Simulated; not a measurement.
# CdSe (Cadmoselite): band gap by G0W0 on PBE, part 2 of 2

Wanted: the fundamental gap of CdSe (Cadmoselite) with a many-body correction, and what it costs.

PBE, then G0W0 on it, plane waves, PAW. Known limits of the many-body steps: not at the basis limit; no spin-orbit coupling; coarse k mesh.

So far. Step 2 (The PBE band structure): The gap is direct, at Γ. Step 3 (The quasiparticle correction): The gap on the mesh goes from 0.70 eV to 1.32 eV, a correction of +0.61 eV. Between the two edge states, bare exchange in place of the xc potential would open the gap by 5.88 eV, and correlation takes back 5.26 eV.

The database entry behind the starting cell differs from later determinations by our own check (inner coordinate of an old entry), so it need not match the best structure at ambient conditions.

## Step 3: The quasiparticle correction (continued)

Level of this step: G0W0 on PBE, plane waves, PAW.

Mean over the mesh in bins of 0.25 1/Å. Static inverse dielectric function, diagonal against length of q+G:

length of q+G (Å⁻¹), static inverse dielectric function, diagonal and a bar from the least value:
```
     0.28      0.183 
     0.52      0.241 ##
     0.78      0.313 #####
     1.03      0.395 ########
     1.29      0.470 ###########
     1.51      0.537 #############
     1.76      0.605 ################
     2.00      0.666 ##################
     2.25      0.718 ####################
     2.50      0.760 #####################
     2.77      0.797 #######################
     3.01      0.827 ########################
     3.26      0.854 #########################
     3.50      0.877 ##########################
     3.74      0.896 ###########################
     4.00      0.914 ###########################
     4.25      0.928 ############################
     4.50      0.939 ############################
     4.75      0.949 ############################
     5.00      0.957 #############################
     5.25      0.963 #############################
     5.50      0.969 #############################
     5.75      0.973 #############################
     6.00      0.977 ##############################
     6.25      0.980 ##############################
     6.50      0.983 ##############################
     6.75      0.986 ##############################
     7.00      0.988 ##############################
     7.18      0.989 ##############################
```

How the two edges are built up, in eV (the quasiparticle level is the starting level plus Σx plus Σc less Vxc):

```tsv
run	edge	start	Σx	Σc	Vxc	Z	QP
G0W0	valence top	7.48	-19.88	1.74	-17.47	0.72	6.82
G0W0	conduction bottom	8.18	-9.39	-3.52	-12.87	0.76	8.14
```

## Step 4: Spin-orbit coupling

Spin-orbit coupling can split or shift the edges; a non-collinear run measures by how much.

This step: DFT, PBE with spin-orbit coupling, plane waves, PAW.

The input, input.yaml:

```yaml
crystal:
  lattice:
    - [4.3, 0.0, 0.0]
    - [-2.15, 3.7239092363, 0.0]
    - [0.0, 0.0, 7.02]
  atoms:
    - { symbol: Cd, position: [0.3333333333, 0.6666666667, 0.0] }
    - { symbol: Cd, position: [0.6666666667, 0.3333333333, 0.5] }
    - { symbol: Se, position: [0.3333333333, 0.6666666667, 0.385] }
    - { symbol: Se, position: [0.6666666667, 0.3333333333, 0.885] }
kpoints:
  mp_grid: { grid: [6, 6, 4] }
  band_path:
    path:
      - [0.0, 0.0, 0.0]
      - [0.5, 0.0, 0.0]
      - [0.33333333, 0.33333333, 0.0]
      - [0.0, 0.0, 0.5]
      - [0.5, 0.0, 0.5]
      - [0.33333333, 0.33333333, 0.5]
    npoints: 1
hamiltonian:
  xc: pbe
scf:
  occupations: { method: fermi_dirac, width: 0.02 }
  n_extra_bands: 10
magnetization:
  noncollinear: true
  spin_orbit: true
output:
  eigenvalues: true
```

Run with:

```sh
$ dft run input.yaml --threads 3 --pin off --max-ram 92160MiB --backend cuda --events-out ev --progress --plain --runs-dir out --devices 1 --max-vram 13GiB
```

Numbers of over 12 decimals in the logs are rounded to 6 here.

What it wrote:

```text
[...]
GPUs: using 1 of 1 available (devices: 1).
[...]
non-collinear run that drives no moment, with spin-orbit: no starting moment large enough to seed its density (crystal.atoms[].spin), no starting occupations that ask for one, no magnetisation constraint and no magnetic field, so the semilocal B_xc is pinned to zero
[...]
GPU FFT provider: cuFFT
GPU libraries: cuBLAS 13.8.2, cuFFT 12.4.0, cuSOLVER 12.3.4
Crystal: 4 atoms, lattice volume = 112.410 Å³
Basis set: ecut = 420 eV, 2189 PW (Γ)
Bands: 82, of which v1, the nominal top of the filled ones, is band 72 counted from 1 (71 counted from 0)
Symmetry: 12 space group operations + 12 with time reversal
[...]
k-points: 21 of 144 (time reversal used)
Projection manifold: j_resolved (fully-relativistic pseudo-atomic orbitals)
[...]
GPU buffer pool allocated for 43200 grid points (all kernels)
[...]
SCF iter   1: F=—  HF=-27456.357628 eV  |F-HF|=—  |Δ(HF+E_count)|=         —  Δρ=5.27e-2  dr2=3.05e0  dr2_m=0.00e0 (ungated)  ethr=3.10e-3  |M|=0.00e0 ∫|m|=0.00e0 μB  |m|>n=0.0e0 m-floor=0.0e0 τ_xc=0.0e0  β_m=0.30  ⟨swp⟩=8.0  Hψ=8145  notcnv=0
[...]
spin=Noncollinear: Resta preconditioning applied to the charge; magnetization (m_x, m_y, m_z) channels mix plain (no charge-response kernel on spin).
SCF iter   2: F=—  HF=-27455.580084 eV  |F-HF|=—  |Δ(HF+E_count)|=   7.78e-1  Δρ=3.02e-2  dr2=1.01e0  dr2_m=0.00e0 (ungated)  ethr=3.10e-3  |M|=0.00e0 ∫|m|=0.00e0 μB  |m|>n=0.0e0 m-floor=0.0e0 τ_xc=0.0e0  β_m=0.48  ⟨swp⟩=2.2  Hψ=2656  notcnv=0  defer=106
[...]
SCF iter   9: F=-27455.215964 eV  HF=-27455.215964 eV  |F-HF|=3.16e-8  |Δ(HF+E_count)|=   1.28e-6  Δρ=3.13e-6  dr2=1.49e-8  dr2_m=0.00e0 (ungated)  ethr=1.39e-10  |M|=0.00e0 ∫|m|=0.00e0 μB  |m|>n=0.0e0 m-floor=0.0e0 τ_xc=0.0e0  ⟨swp⟩=8.9  Hψ=6037  notcnv=0
SCF 1 converged in 9 iterations: F = -27455.215964 eV  dr2 = 1.49e-8
[...]
SCF converged after 9 iterations
Magnetization: |M| = 0.0000 μB,  M = (+0.0000, +0.0000, +0.0000) μB
Absolute magnetization: 0.0000 μB (∫|m|)
  site 0: m = (+0.0000, +0.0000, +0.0000) μB, |m| = 0.0000 μB  (R = 1.08 Å)
  site 1: m = (+0.0000, +0.0000, +0.0000) μB, |m| = 0.0000 μB  (R = 1.08 Å)
  site 2: m = (+0.0000, +0.0000, +0.0000) μB, |m| = 0.0000 μB  (R = 1.08 Å)
  site 3: m = (+0.0000, +0.0000, +0.0000) μB, |m| = 0.0000 μB  (R = 1.08 Å)
Free energy (F): -27455.215964 eV
[...]
Internal energy: -27455.215964 eV  (E = F + TS)
E sigma→0 (E₀):  -27455.215964 eV
Fermi energy:    7.895478 eV
[...]
--- Band table (eV; the first three rows and the last of 21) ---
  k-point 0: bands = [... 68 lower, 7.5924, 7.5924, 7.5962, 7.5962, 8.1826, 8.1826, 9.5993, 9.5993, ... 6 higher]
  k-point 1: bands = [... 68 lower, 7.2549, 7.2549, 7.4832, 7.4832, 9.2108, 9.2108, 9.7027, 9.7027, ... 6 higher]
  k-point 2: bands = [... 68 lower, 7.2216, 7.2216, 7.2216, 7.2216, 9.8160, 9.8160, 9.8160, 9.8160, ... 6 higher]
  k-point 20: bands = [... 68 lower, 6.3949, 6.3949, 6.4500, 6.4500, 11.2444, 11.2444, 11.3079, 11.3079, ... 6 higher]
```

It took 11 s on 1 × NVIDIA H100 80GB HBM3 (shared by 6 runs) with 3 threads of AMD EPYC 7R13 (Zen 3), shared host; peak memory 1 GiB.

Numbers from this step:

```yaml
gap: 0.5865 eV
valence_top_at: Γ
conduction_bottom_at: Γ
least_direct_gap: 0.5865 eV
```

The gap stands −0.12 eV against PBE.

With spin-orbit coupling the PBE gap goes from 0.702 eV to 0.586 eV, a change of −0.115 eV, read at the same corners and edge points and on the mesh. Added to the G0W0 gap, 1.318 eV, it gives 1.202 eV.

## Step 5: Results

* PBE gap: 0.70 eV, direct
* G0W0 gap on the mesh: 1.32 eV, from k = Γ to k = Γ
* with the spin-orbit change: 1.20 eV
* GW settings: 6×6×2 mesh, 721 empty bands, screening to 200 eV
* known limits: not at the basis limit; coarse k mesh

**Reading.** G0W0 changes the gap by +0.61 eV, from 0.70 eV to 1.32 eV on the mesh: the valence edge shifts by −0.66 eV and the conduction edge by −0.04 eV on the run's own scale. Z is 0.72 and 0.76 at the edges, as usual for well-defined quasiparticles. The GW step took 69 s, about 7.7 times the 8.9 s of the PBE step. Bands and cutoff are finite, so the gap is not at the basis limit. The miss can reach some tenths of an eV and take either sign; the mesh is an error of its own. The 6×6×2 mesh is coarse for this cell (its supercell is 14 Å along the shortest edge). The RPA ε∞ on it, from the PBE start, is 15.57 and 15.85; such meshes misread the long-range screening, most where the gap is narrow.

[Paths, hosts, dates, memory and timing lines, banners, echoed tables and standing remarks are left out of the program output.]

[Logs are printed without paths, hosts, clocks, repeated set-up lines and the standing remarks that a program may print on its own settings, such as how far it seeks lower states.]

[Runs of the session that timed out or met a known fault of the program may be left out.]

[Cells called generated may have been cut or substituted from an entry of the Crystallography Open Database or the Materials Project.]

[Hosts, paths, dates, database ids (printed as entryN), source tags and the programs' standing remarks are cut or masked in the printed files.]
